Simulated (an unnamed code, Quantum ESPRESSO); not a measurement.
**ZrO2 (001), tetragonal: biaxial strain and the free axis**

A thin film takes the in-plane lattice of its substrate and is free along the normal. How do the free axis and the stress follow the misfit? The strained cell has c along the film normal; unstrained it is a = 3.5839 Å, b = 3.5839 Å, c = 5.1760 Å, α = 90.00°, β = 90.00°, γ = 90.00°, with 6 atoms. The symmetry of the cell is held, so distortions that would lower it, which this phase may prefer, aren't tested.

Calculated with Quantum ESPRESSO 7.5, PBEsol, GBRV 1.5 ultrasoft potentials, cutoff 680 eV, Fermi–Dirac smearing 0.02 eV, k-mesh 8×8×6, no spin polarisation, no spin-orbit coupling.

Relaxed positions at 0 %:

```
atom       x       y       z
  Zr  0.0000  0.0000  0.0000
  Zr  0.5000  0.5000  0.5000
   O  0.0000  0.5000  0.2016
   O  0.0000  0.5000  0.7016
   O  0.5000  0.0000  0.2984
   O  0.5000  0.0000  0.7984
```

```csv
ε∥ (%),a (Å),c (Å),ε⊥ (%),"σ (GPa, tension positive)"
−3,3.4764,5.2562,1.549,−18.74
−2,3.5122,5.2262,0.970,−12.14
−1,3.5480,5.2003,0.469,−5.91
0,3.5839,5.1760,0.000,−0.02
2,3.6555,5.1373,−0.748,10.64
3,3.6914,5.1213,−1.058,15.44
```

**Question.** A film of this kind shows the reflection with d = c/4 at 2θ = 73.399° (Cu Kα1, λ = 1.5406 Å). What are its in-plane strain and stress?

Least squares with y = y0 + y1 ε + y2 ε² (ε in %) gives ε⊥ = 0.004 + (−0.4332) ε + (0.0268) ε² and σ = −0.03 + (5.696) ε + (−0.180) ε² GPa. The linear terms put the ratio of free to applied strain at −0.433 and the biaxial modulus at 570 GPa.

Bragg's law gives c = 4λ/(2 sin θ) = 5.1558 Å, so ε⊥ = −0.391 %. Solving the quadratic for the root near zero gives ε∥ = 0.97 % and σ = 5.33 GPa. The run was made at +1 % and its stress is 5.50 GPa.

With c as the unique axis, zero normal stress gives ε⊥/ε∥ = −2C13/C33 for relaxed atoms, so 2C13/C33 is about 0.43.

The negative ε² term means that the crystal stiffens in compression and softens in tension.

The same fit over all rows at other levels or in other programs gives the strain ratio = −0.433 with PBEsol (unnamed code) and −0.432 with PBEsol (Quantum ESPRESSO, PseudoDojo).

Wall times in the study that this comes from, which may hold more runs than are used here (PBEsol, ZrO2, 6 atoms, k-mesh 8×8×6), on shared hosts:

| program | run | cutoff | hardware | runs | wall time |
| --- | --- | --- | --- | --- | --- |
| unnamed code | cell relaxation | 600 eV | 4 threads of Arm Neoverse V2 | 1 | 16 s |
| unnamed code | cell relaxation and bands | 600 eV | 4 threads of Arm Neoverse V2 | 7 | 8.2 to 18 s each |

[Logs are printed without paths, hosts, clocks, repeated set-up lines and the standing remarks that a program may print on its own settings, such as how far it seeks lower states.]
